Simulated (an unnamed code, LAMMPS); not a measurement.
**Molecular dynamics of glassy 50P2O5-25K2O-25CaO (mol %) (76 atoms)**

How do the atoms of glassy 50P2O5-25K2O-25CaO (mol %) (76 atoms) move, and what local order do they keep?

Main program and level: unnamed code; Kohn-Sham DFT, LDA, PAW (set soft_2), plane waves.

## (1) The structure

The cell holds 76 atoms: 16 P, 8 K, 4 Ca and 48 O. Cell: a = 10.407 Å, b = 10.407 Å, c = 10.407 Å, α = 90.0°, β = 90.0°, γ = 90.0°. 76 atoms (16 P, 8 K, 4 Ca, 48 O) placed at random at 2.56 g/cm³, melted at 4000 K for 10 ps at fixed volume with the Morse and Coulomb pair potential with partial charges (Pedone, Malavasi, Menziani, Cormack and Segre, J. Phys. Chem. B 110, 11780 (2006)). Quenched from 4000 K to 300 K at 8 K/ps and fixed volume, held 10 ps at zero pressure.

Limits known from the start: The quench rate of 8 K/ps far exceeds what a furnace or splat quench reaches, so expect more defects and frozen-in strain than in a real sample. The starting topology of bonds comes from the classical model. The Brillouin zone is sampled at Γ only, in a cell whose shortest periodic width is 10 Å.

## (2) How the cell was made

A classical potential makes the cell.

This step: classical MD, Morse and Coulomb pair potential with partial charges (Pedone, Malavasi, Menziani, Cormack and Segre, J. Phys. Chem. B 110, 11780 (2006)) (LAMMPS 22 Jul 2025 - Update 4).

The input, in.lmp:

```
# melt-quench of P16K8Ca4O48
units metal
atom_style charge
boundary p p p
region box block 0 10.4036 0 10.4036 0 10.4036
create_box 4 box
mass 1 30.9738   # P
mass 2 39.0983   # K
mass 3 40.0780   # Ca
mass 4 15.9990   # O
create_atoms 1 random 16 380826 NULL overlap 1.5 maxtry 2000
create_atoms 2 random 8 380833 NULL overlap 1.5 maxtry 2000
create_atoms 3 random 4 380840 NULL overlap 1.5 maxtry 2000
create_atoms 4 random 48 380847 NULL overlap 1.5 maxtry 2000
pair_style hybrid/overlay pedone 5.5 coul/long 8.0
pair_coeff * * coul/long
pair_coeff 1 4 pedone 0.831326 2.585833 1.800790 1   # P-O
pair_coeff 2 4 pedone 0.011612 2.062605 3.305308 5   # K-O
pair_coeff 3 4 pedone 0.030211 2.241334 2.923245 5   # Ca-O
pair_coeff 4 4 pedone 0.042395 1.379316 3.618701 22   # O-O
set type 1 charge 3
set type 2 charge 0.6
set type 3 charge 1.2
set type 4 charge -1.2
kspace_style pppm 1.0e-4
neigh_modify delay 0 every 1 check yes
thermo_style custom step time temp pe press density
thermo_modify norm yes
timestep 0.002
thermo 100
min_style cg
minimize 1e-4 1e-4 200 2000
reset_timestep 0
velocity all create 4000 380827 mom yes dist gaussian
# [... 11 lines left out ...]
fix md all nvt temp 4000 300 0.2
run 231250 post no
unfix md
thermo 1666
fix md all npt temp 300 300 0.2 iso 0 0 2
run 5000 post no
unfix md
write_dump all custom glass.dump id type xs ys zs modify sort id
```

The run is started by

```bash
$ lmp -in in.lmp -log none -nocite
```

The log of the run:

```text
LAMMPS (22 Jul 2025 - Update 4)
Created orthogonal box = (0 0 0) to (10.4036 10.4036 10.4036)
Created 16 atoms
Created 8 atoms
Created 4 atoms
Created 48 atoms
PPPM initialization ...
  G vector (1/distance) = 0.3866816
  grid = 12 12 12
  estimated relative force accuracy = 5.292763e-05
   Step          Time           Temp          PotEng         Press         Density
         0   0              0             -4.2006123      645212.3       2.5609773
       100   0.2            0             -17.915273      2406.8264      2.5609773
       134   0.268          0             -18.048337      14017.885      2.5609773
134 steps with 76 atoms
Minimization stats:
  Stopping criterion = energy tolerance
  Energy initial, next-to-last, final =
     -4.20061232708264  -18.0468222421925  -18.0483365392083
  Force two-norm initial, final = 300.55639 3.443036
  Iterations, force evaluations = 134 207
[... 7 lines left out ...]
      1666   3.332          4342.2862     -17.564352      38874.634      2.5609773
      2499   4.998          4175.4053     -17.687404      80553.926      2.5609773
      3332   6.664          3955.2014     -17.52887       49005.105      2.5609773
      4165   8.33           3941.2627     -17.659584      89515.804      2.5609773
      4998   9.996          3967.2045     -17.674962      83866.781      2.5609773
[... 2 lines left out ...]
5000 steps with 76 atoms
   Step          Time           Temp          PotEng         Press         Density
[... 12 lines left out ...]
231250 steps with 76 atoms
   Step          Time           Temp          PotEng         Press         Density
[... 1 line left out ...]
    238238   476.476        334.58005     -18.151344     -8983.4981      2.5179524
    239904   479.808        306.65189     -18.158698      10692.451      2.522469
    241570   483.14         327.1141      -18.153906     -9024.5042      2.5292344
    242250   484.5          286.87049     -18.149926     -6770.5136      2.5586691
5000 steps with 76 atoms
```

## (3) Dynamics started at 300 K

A Nosé–Hoover thermostat steers the temperature while disturbing the dynamics little. The time step is 1.0 fs.

The input, input.yaml:

```yaml
crystal:
  lattice:
    - [10.40673, 0.0, 0.0]
    - [0.0, 10.40673, 0.0]
    - [0.0, 0.0, 10.40673]
  atoms:
    - { symbol: P, position: [0.44817, 0.93111, 0.46371] }
    - { symbol: P, position: [0.95736, 0.11389, 0.97591] }
    - { symbol: P, position: [0.61238, 0.31516, 0.26203] }
    - { symbol: P, position: [0.08182, 0.11351, 0.70637] }
    - { symbol: P, position: [0.28602, 0.06915, 0.10609] }
    - { symbol: P, position: [0.21205, 0.43439, 0.4123] }
    - { symbol: P, position: [0.67417, 0.57676, 0.39754] }
    - { symbol: P, position: [0.56873, 0.43843, 0.99273] }
    - { symbol: P, position: [0.75054, 0.95766, 0.45932] }
    - { symbol: P, position: [0.56895, 0.06693, 0.08249] }
    - { symbol: P, position: [0.36724, 0.81691, 0.73974] }
    - { symbol: P, position: [0.0135, 0.55838, 0.7957] }
    - { symbol: P, position: [0.87592, 0.65745, 0.18326] }
    - { symbol: P, position: [0.81453, 0.34769, 0.857] }
    - { symbol: P, position: [0.77874, 0.87826, 0.00765] }
    - { symbol: P, position: [0.415, 0.23059, 0.47626] }
    - { symbol: K, position: [0.1777, 0.70639, 0.04359] }
    - { symbol: K, position: [0.63818, 0.06401, 0.73829] }
    - { symbol: K, position: [0.9741, 0.15707, 0.33798] }
    - { symbol: K, position: [0.67924, 0.66705, 0.7046] }
    - { symbol: K, position: [0.12666, 0.38694, 0.07132] }
    - { symbol: K, position: [0.42628, 0.69318, 0.19579] }
    - { symbol: K, position: [0.14426, 0.74598, 0.48661] }
    - { symbol: K, position: [0.11498, 0.91826, 0.31498] }
    - { symbol: Ca, position: [0.40779, 0.1863, 0.81053] }
    - { symbol: Ca, position: [0.34237, 0.48253, 0.72242] }
    - { symbol: Ca, position: [0.87598, 0.34373, 0.5215] }
    - { symbol: Ca, position: [0.95356, 0.82198, 0.69792] }
    - { symbol: O, position: [0.56613, 0.37123, 0.12698] }
    - { symbol: O, position: [0.02067, 0.2425, 0.66769] }
    - { symbol: O, position: [0.51019, 0.26769, 0.36705] }
    - { symbol: O, position: [0.86698, 0.23138, 0.93568] }
    - { symbol: O, position: [0.9757, 0.67604, 0.86522] }
    - { symbol: O, position: [0.77277, 0.63771, 0.3008] }
    - { symbol: O, position: [0.41715, 0.92096, 0.82819] }
    - { symbol: O, position: [0.75242, 0.29863, 0.29321] }
    - { symbol: O, position: [0.57062, 0.57954, 0.025] }
    - { symbol: O, position: [0.06852, 0.40791, 0.40706] }
    - { symbol: O, position: [0.75122, 0.29629, 0.73809] }
    - { symbol: O, position: [0.28366, 0.16823, 0.99799] }
    - { symbol: O, position: [0.14322, 0.50995, 0.837] }
    - { symbol: O, position: [0.37895, 0.87933, 0.35461] }
    - { symbol: O, position: [0.40494, 0.87267, 0.59722] }
    - { symbol: O, position: [0.92248, 0.44479, 0.83313] }
    - { symbol: O, position: [0.40991, 0.08129, 0.48443] }
    - { symbol: O, position: [0.04327, 0.00237, 0.61786] }
    - { symbol: O, position: [0.59071, 0.68617, 0.42778] }
    - { symbol: O, position: [0.19489, 0.95948, 0.08096] }
    - { symbol: O, position: [0.59807, 0.16326, 0.18506] }
    - { symbol: O, position: [0.8146, 0.94023, 0.33229] }
    - { symbol: O, position: [0.22446, 0.79963, 0.74987] }
    - { symbol: O, position: [0.27055, 0.1286, 0.23818] }
    - { symbol: O, position: [0.82594, 0.76741, 0.09929] }
    - { symbol: O, position: [0.24674, 0.51695, 0.52996] }
    - { symbol: O, position: [0.43218, 0.6892, 0.74886] }
    - { symbol: O, position: [0.75049, 0.85723, 0.8692] }
    - { symbol: O, position: [0.00266, 0.59736, 0.65539] }
    - { symbol: O, position: [0.26314, 0.4837, 0.28555] }
    - { symbol: O, position: [0.76281, 0.0935, 0.51388] }
    - { symbol: O, position: [0.00965, 0.6878, 0.23358] }
    - { symbol: O, position: [0.6622, 0.94841, 0.06939] }
    - { symbol: O, position: [0.60522, 0.46891, 0.32778] }
    - { symbol: O, position: [0.29121, 0.30764, 0.44416] }
    - { symbol: O, position: [0.45502, 0.28425, 0.60482] }
    - { symbol: O, position: [0.88159, 0.53317, 0.10571] }
    - { symbol: O, position: [0.58076, 0.13734, 0.9556] }
    - { symbol: O, position: [0.46579, 0.39338, 0.89487] }
    - { symbol: O, position: [0.73643, 0.51698, 0.51332] }
    - { symbol: O, position: [0.43065, 0.02897, 0.10972] }
    - { symbol: O, position: [0.59492, 0.94636, 0.45852] }
    - { symbol: O, position: [0.22241, 0.12418, 0.70905] }
    - { symbol: O, position: [0.79299, 0.86031, 0.56169] }
    - { symbol: O, position: [0.8824, 0.99056, 0.00257] }
    - { symbol: O, position: [0.7035, 0.41092, 0.92599] }
    - { symbol: O, position: [0.01845, 0.16242, 0.09522] }
    - { symbol: O, position: [0.02697, 0.09122, 0.8427] }
kpoints:
  mp_grid: { grid: [1, 1, 1] }
hamiltonian:
  xc: lda
scf:
  occupations: { method: fixed }
output:
  forces: true
  stress: true
md:
  timestep: 1.0
  n_steps: 282
  ensemble: nvt_nose_hoover
  temperature: 300
  initial_velocities: maxwell_boltzmann
  seed: 1832
```

The run is started by

```bash
$ dft run input.yaml --threads 4 --pin off --max-ram 8192MiB --backend cpu --events-out ev --progress --plain --runs-dir out
```

The log of the run:

```text
Warning: md: disabling space-group detection — thermal motion breaks the input geometry's symmetry, so no spatial operation reduces the k-mesh or symmetrises the density; time reversal is kept, so that k and −k are solved as one point where they differ and the mesh holds both, and exact exchange and, on two spinor components, a DFT+U term hold to it where the run has them: [...]
Warning: output.stress: scf.convergence.dr2_threshold = 7.6e-8 eV (the default of an md: trajectory) is looser than the 7.6e-9 eV advised for a printed stress (1e-10 eV for each atom of the cell: 76). What an SCF threshold leaves in a stress goes as its square root, and in the free energy as the threshold itself, and one threshold admits the most on a small cell: [...]
Engine: dft, aarch64-unknown-linux-gnu
Pseudopotentials: kind: paw
Pseudopotential: P, paw, valence charge 5, recommended cutoff 420 eV (normal), P.paw
Pseudopotential: K, paw, valence charge 9, recommended cutoff 420 eV (normal), K.paw
Pseudopotential: Ca, paw, valence charge 10, recommended cutoff 420 eV (normal), Ca.paw
Pseudopotential: O, paw, valence charge 6, recommended cutoff 420 eV (normal), O.paw
[... 3 lines on functional and potentials left out ...]
Crystal: 76 atoms, lattice volume = 1127.049 Å³
Basis set: ecut = 420 eV, 22119 PW (Γ)
Bands: 316, of which v1, the nominal top of the filled ones, is band 240 counted from 1 (239 counted from 0)
Symmetry: 1 space group operations
k-points: 1
[... 13 lines on functional and potentials left out ...]
Initial density: superposition of atomic densities (neutral atoms: chi_scale 0, normalization atom), corrected by the library's trained network
Initial wavefunctions: pseudopotential atomic-orbital guess
Functional: x = slater, c = lda
SCF iter   1: F=—  HF=-57372.781576 eV  |F-HF|=—  |Δ(HF+E_count)|=         —  Δρ=1.20e-2  dr2=1.46e0  ethr=1.77e-3  ⟨swp⟩=9.0  Hψ=1171  notcnv=0  defer=74
preconditioner: auto → Resta (q_TF=auto, 2.367 Å⁻¹)  ε∞=3.1  [insulator: Δε(μ)=2.800 eV  Ē_g=16.271 eV  n_scr=250 (ndim 8)  ℏωp=23.6 eV  f_vac=0.153  ε∞_Penn≈3.1]
SCF iter   2: F=—  HF=-57372.371908 eV  |F-HF|=—  |Δ(HF+E_count)|=   4.10e-1  Δρ=3.79e-3  dr2=1.17e-1  ethr=3.05e-4  ⟨swp⟩=3.0  Hψ=523  notcnv=0  defer=74
SCF iter   3: F=—  HF=-57372.343975 eV  |F-HF|=—  |Δ(HF+E_count)|=   2.79e-2  Δρ=1.87e-3  dr2=4.11e-2  ethr=2.43e-5  ⟨swp⟩=4.0  Hψ=387  notcnv=0  defer=70
automatic band count: iteration 3 solves 312 bands in place of 316: the levels show a gap, and the empty bands left out lie too high to hold charge; the band table lists the bands solved (type scf.n_extra_bands for more)
SCF iter   4: F=—  HF=-57372.333857 eV  |F-HF|=—  |Δ(HF+E_count)|=   1.01e-2  Δρ=9.04e-4  dr2=7.77e-3  ethr=8.57e-6  ⟨swp⟩=4.0  Hψ=427  notcnv=0  defer=70
SCF iter   5: F=—  HF=-57372.332256 eV  |F-HF|=—  |Δ(HF+E_count)|=   1.60e-3  Δρ=2.44e-4  dr2=6.17e-4  ethr=1.62e-6  ⟨swp⟩=3.0  Hψ=552  notcnv=0  defer=70
SCF iter   6: F=—  HF=-57372.332312 eV  |F-HF|=—  |Δ(HF+E_count)|=   5.52e-5  Δρ=1.16e-4  dr2=1.30e-4  ethr=1.29e-7  ⟨swp⟩=3.0  Hψ=522  notcnv=0  defer=70
SCF iter   7: F=—  HF=-57372.332291 eV  |F-HF|=—  |Δ(HF+E_count)|=   2.10e-5  Δρ=4.05e-5  dr2=1.59e-5  ethr=2.71e-8  ⟨swp⟩=3.0  Hψ=453  notcnv=0  defer=70
SCF iter   8: F=—  HF=-57372.334091 eV  |F-HF|=—  |Δ(HF+E_count)|=   1.80e-3  Δρ=1.36e-5  dr2=2.19e-6  ethr=3.32e-9  ⟨swp⟩=3.0  Hψ=533  notcnv=0  defer=70
SCF iter   9: F=—  HF=-57372.334091 eV  |F-HF|=—  |Δ(HF+E_count)|=   5.29e-7  Δρ=6.51e-6  dr2=4.39e-7  ethr=4.56e-10  ⟨swp⟩=3.0  Hψ=510  notcnv=0  defer=70
SCF iter  10: F=-57372.334091 eV  HF=-57372.334091 eV  |F-HF|=4.22e-9  |Δ(HF+E_count)|=   2.72e-8  Δρ=2.48e-6  dr2=6.95e-8  ethr=1.58e-11  ⟨swp⟩=4.0  Hψ=1238  notcnv=0
SCF 1 converged in 10 iterations: F = -57372.334091 eV  dr2 = 6.95e-8
  greatest PAW one-centre occupation: 0.996 electrons in one spin orbital (limit 2), on the Ca atom at site 25 (counted from 0), in its partial waves of l = 0
md step     0: t =     0.00 fs  T =   300.0 K  F+E_penalty+E_count = -57372.33409138 eV  E_kin = 2.908350 eV  conserved = -57369.42574140 eV  P_inst = -2.8997 GPa  (10 SCF iters)
[... from here on, the SCF cycles and remarks between the steps are left out ...]
md step     1: t =     1.00 fs  T =   311.4 K  F+E_penalty+E_count = -57372.44607133 eV  E_kin = 3.019228 eV  conserved = -57369.42684033 eV  P_inst = -3.0458 GPa  (8 SCF iters)
md step     2: t =     2.00 fs  T =   335.5 K  F+E_penalty+E_count = -57372.68179784 eV  E_kin = 3.252866 eV  conserved = -57369.42889850 eV  P_inst = -3.1863 GPa  (9 SCF iters)
md step     3: t =     3.00 fs  T =   369.0 K  F+E_penalty+E_count = -57373.00843595 eV  E_kin = 3.576826 eV  conserved = -57369.43145883 eV  P_inst = -3.3102 GPa  (9 SCF iters)
md step     4: t =     4.00 fs  T =   407.5 K  F+E_penalty+E_count = -57373.38480663 eV  E_kin = 3.950320 eV  conserved = -57369.43402942 eV  P_inst = -3.4070 GPa  (9 SCF iters)
md step     5: t =     5.00 fs  T =   446.8 K  F+E_penalty+E_count = -57373.76909302 eV  E_kin = 4.331801 eV  conserved = -57369.43620019 eV  P_inst = -3.4692 GPa  (4 SCF iters)
[...]
md step    10: t =    10.00 fs  T =   567.9 K  F+E_penalty+E_count = -57374.95625941 eV  E_kin = 5.505039 eV  conserved = -57369.43638012 eV  P_inst = -3.3430 GPa  (9 SCF iters)
md step    11: t =    11.00 fs  T =   575.6 K  F+E_penalty+E_count = -57375.03620416 eV  E_kin = 5.580509 eV  conserved = -57369.43517980 eV  P_inst = -3.3107 GPa  (4 SCF iters)
md step    12: t =    12.00 fs  T =   581.3 K  F+E_penalty+E_count = -57375.09662979 eV  E_kin = 5.635109 eV  conserved = -57369.43422899 eV  P_inst = -3.3117 GPa  (4 SCF iters)
md step    13: t =    13.00 fs  T =   586.2 K  F+E_penalty+E_count = -57375.15204683 eV  E_kin = 5.683107 eV  conserved = -57369.43374070 eV  P_inst = -3.3577 GPa  (4 SCF iters)
md step    14: t =    14.00 fs  T =   591.2 K  F+E_penalty+E_count = -57375.20986349 eV  E_kin = 5.731817 eV  conserved = -57369.43377650 eV  P_inst = -3.4556 GPa  (4 SCF iters)
md step    15: t =    15.00 fs  T =   596.3 K  F+E_penalty+E_count = -57375.26930710 eV  E_kin = 5.780517 eV  conserved = -57369.43424425 eV  P_inst = -3.6064 GPa  (4 SCF iters)
md step    16: t =    16.00 fs  T =   600.5 K  F+E_penalty+E_count = -57375.32278544 eV  E_kin = 5.821789 eV  conserved = -57369.43494002 eV  P_inst = -3.8064 GPa  (3 SCF iters)
md step    17: t =    17.00 fs  T =   602.9 K  F+E_penalty+E_count = -57375.35892307 eV  E_kin = 5.844479 eV  conserved = -57369.43563841 eV  P_inst = -4.0475 GPa  (3 SCF iters)
md step    18: t =    18.00 fs  T =   602.1 K  F+E_penalty+E_count = -57375.36606904 eV  E_kin = 5.837153 eV  conserved = -57369.43615865 eV  P_inst = -4.3194 GPa  (4 SCF iters)
md step    19: t =    19.00 fs  T =   597.4 K  F+E_penalty+E_count = -57375.33523326 eV  E_kin = 5.791027 eV  conserved = -57369.43638935 eV  P_inst = -4.6102 GPa  (4 SCF iters)
md step    20: t =    20.00 fs  T =   588.2 K  F+E_penalty+E_count = -57375.26198930 eV  E_kin = 5.701873 eV  conserved = -57369.43627771 eV  P_inst = -4.9081 GPa  (9 SCF iters)
md step    21: t =    21.00 fs  T =   574.7 K  F+E_penalty+E_count = -57375.14742646 eV  E_kin = 5.570986 eV  conserved = -57369.43581183 eV  P_inst = -5.2023 GPa  (4 SCF iters)
md step    22: t =    22.00 fs  T =   557.6 K  F+E_penalty+E_count = -57374.99840616 eV  E_kin = 5.405424 eV  conserved = -57369.43501506 eV  P_inst = -5.4835 GPa  (4 SCF iters)
md step    23: t =    23.00 fs  T =   538.2 K  F+E_penalty+E_count = -57374.82723274 eV  E_kin = 5.217648 eV  conserved = -57369.43394561 eV  P_inst = -5.7445 GPa  (4 SCF iters)
[...]
md step   275: t =   275.00 fs  T =   380.6 K  F+E_penalty+E_count = -57379.98576186 eV  E_kin = 3.689939 eV  conserved = -57369.44293457 eV  P_inst = -1.1230 GPa  (4 SCF iters)
md step   276: t =   276.00 fs  T =   387.9 K  F+E_penalty+E_count = -57380.07639032 eV  E_kin = 3.760559 eV  conserved = -57369.44349715 eV  P_inst = -1.0785 GPa  (3 SCF iters)
md step   277: t =   277.00 fs  T =   394.1 K  F+E_penalty+E_count = -57380.15701110 eV  E_kin = 3.821041 eV  conserved = -57369.44388428 eV  P_inst = -1.0319 GPa  (3 SCF iters)
md step   278: t =   278.00 fs  T =   398.8 K  F+E_penalty+E_count = -57380.22208964 eV  E_kin = 3.865951 eV  conserved = -57369.44404409 eV  P_inst = -0.9827 GPa  (4 SCF iters)
md step   279: t =   279.00 fs  T =   401.6 K  F+E_penalty+E_count = -57380.26963262 eV  E_kin = 3.893359 eV  conserved = -57369.44398797 eV  P_inst = -0.9319 GPa  (3 SCF iters)
md step   280: t =   280.00 fs  T =   402.8 K  F+E_penalty+E_count = -57380.30103607 eV  E_kin = 3.904681 eV  conserved = -57369.44377229 eV  P_inst = -0.8816 GPa  (8 SCF iters)
md step   281: t =   281.00 fs  T =   402.7 K  F+E_penalty+E_count = -57380.32018945 eV  E_kin = 3.903793 eV  conserved = -57369.44347968 eV  P_inst = -0.8351 GPa  (4 SCF iters)
md step   282: t =   282.00 fs  T =   401.8 K  F+E_penalty+E_count = -57380.33215452 eV  E_kin = 3.895714 eV  conserved = -57369.44320170 eV  P_inst = -0.7959 GPa  (8 SCF iters)
SCF converged after 8 iterations
Free energy (F): -57380.332155 eV
Harris-Foulkes:  -57380.332155 eV  (|F-HF|=1.13e-8)
Internal energy: -57380.332155 eV  (E = F + TS)
E sigma→0 (E₀):  -57380.332155 eV
Fermi energy:    3.729405 eV
--- Per-component energies (eV) ---
  E_band       = -3131.615206
  E_kinetic    = 12892.192110
  E_local      = -35752.476399  (includes V_loc(G=0)·N_el)
  E_nonlocal   = 3306.423120
  E_hartree    = 13177.387835
  E_xc         = -6103.519752
  E_vxc        = -7490.851908  (∫ρ·V_xc dr)
  E_paw        = -24938.233715  (= ΣΔE_a)
  E_vpaw       = -2441.799252  (= ΣTr[D̂ρ^β])
  E_aug_tail   = 0.122649  (compensation charges beyond the density's cutoff)
  E_ewald      = -19971.950521
  E_core_change = 9.722518  (= ΣΔE_core)
  E_smearing   = -0.000000  (= −TS)
  E_closure    = 0.000000  (closes the sum)
  Σ components = -57380.332155   (vs F -57380.332155, Δ=0.00e0)
--- Forces (eV/Å), atoms counted from 1 ---
  atom   1  P     -1.37988037    -0.39516448     1.31762043
  atom   2  P      1.05382239    -0.31285992     3.81454748
  atom   3  P     -0.31871066    -0.60256835     0.58967439
  atom   4  P      0.40341689     0.56699872    -0.01767417
  atom   5  P     -0.84759071     2.44865655    -2.26539587
  atom   6  P      1.28013208    -0.78609401     0.24587784
  atom   7  P      0.58702382     1.08204709     0.43038500
  atom   8  P     -1.19048651    -0.21874087    -2.25644189
  atom   9  P      1.20253844     1.65539982    -0.62353889
  atom  10  P      1.63236655     0.72482257    -1.68989370
  atom  11  P     -1.00513711     0.40735267    -0.32618575
  atom  12  P      0.16153686     0.69846178    -2.25386965
  atom  13  P      0.26642908    -0.41968850    -0.99170535
  atom  14  P      1.13567212    -0.34858087    -0.00325557
[...]
atom  75  O     -0.81798199     0.16355059    -0.10186357
  atom  76  O      0.23207802    -1.68726097    -2.05312861
  max |Σ_I F_I| component: 1.67e-4 eV/Å
--- Stress (GPa, compression-positive) ---
       -1.199120      -1.785676       0.359530
       -1.785675      -1.263246       0.626087
        0.359530       0.626087      -1.047796
  P = ⅓ Tr σ = -1.1701 GPa (-11.701 kbar)
--- MD trajectory: 282 steps, t = 0.0 → 282.0 fs ---
  final state: T = 401.8 K   F+E_penalty+E_count = -57380.33215452 eV   E_kin = 3.895714 eV
  conserved energy: peak-to-peak 1.830e-2 eV (2.408e-4 eV/atom) over 282.0 fs
```

Elapsed: 25 min, on 4 threads of Arm Neoverse V1, shared host; peak memory 1.3 GiB.

The program notes that the SCF threshold is loose for the stress and it switched symmetry off.

(Continued in part 2 of 3.)

[Logs are printed without paths, hosts, clocks, repeated set-up lines and the standing remarks that a program may print on its own settings, such as how far it seeks lower states.]

[Hosts, paths, dates, database ids (printed as entryN), source tags and the programs' standing remarks are cut or masked in the printed files.]
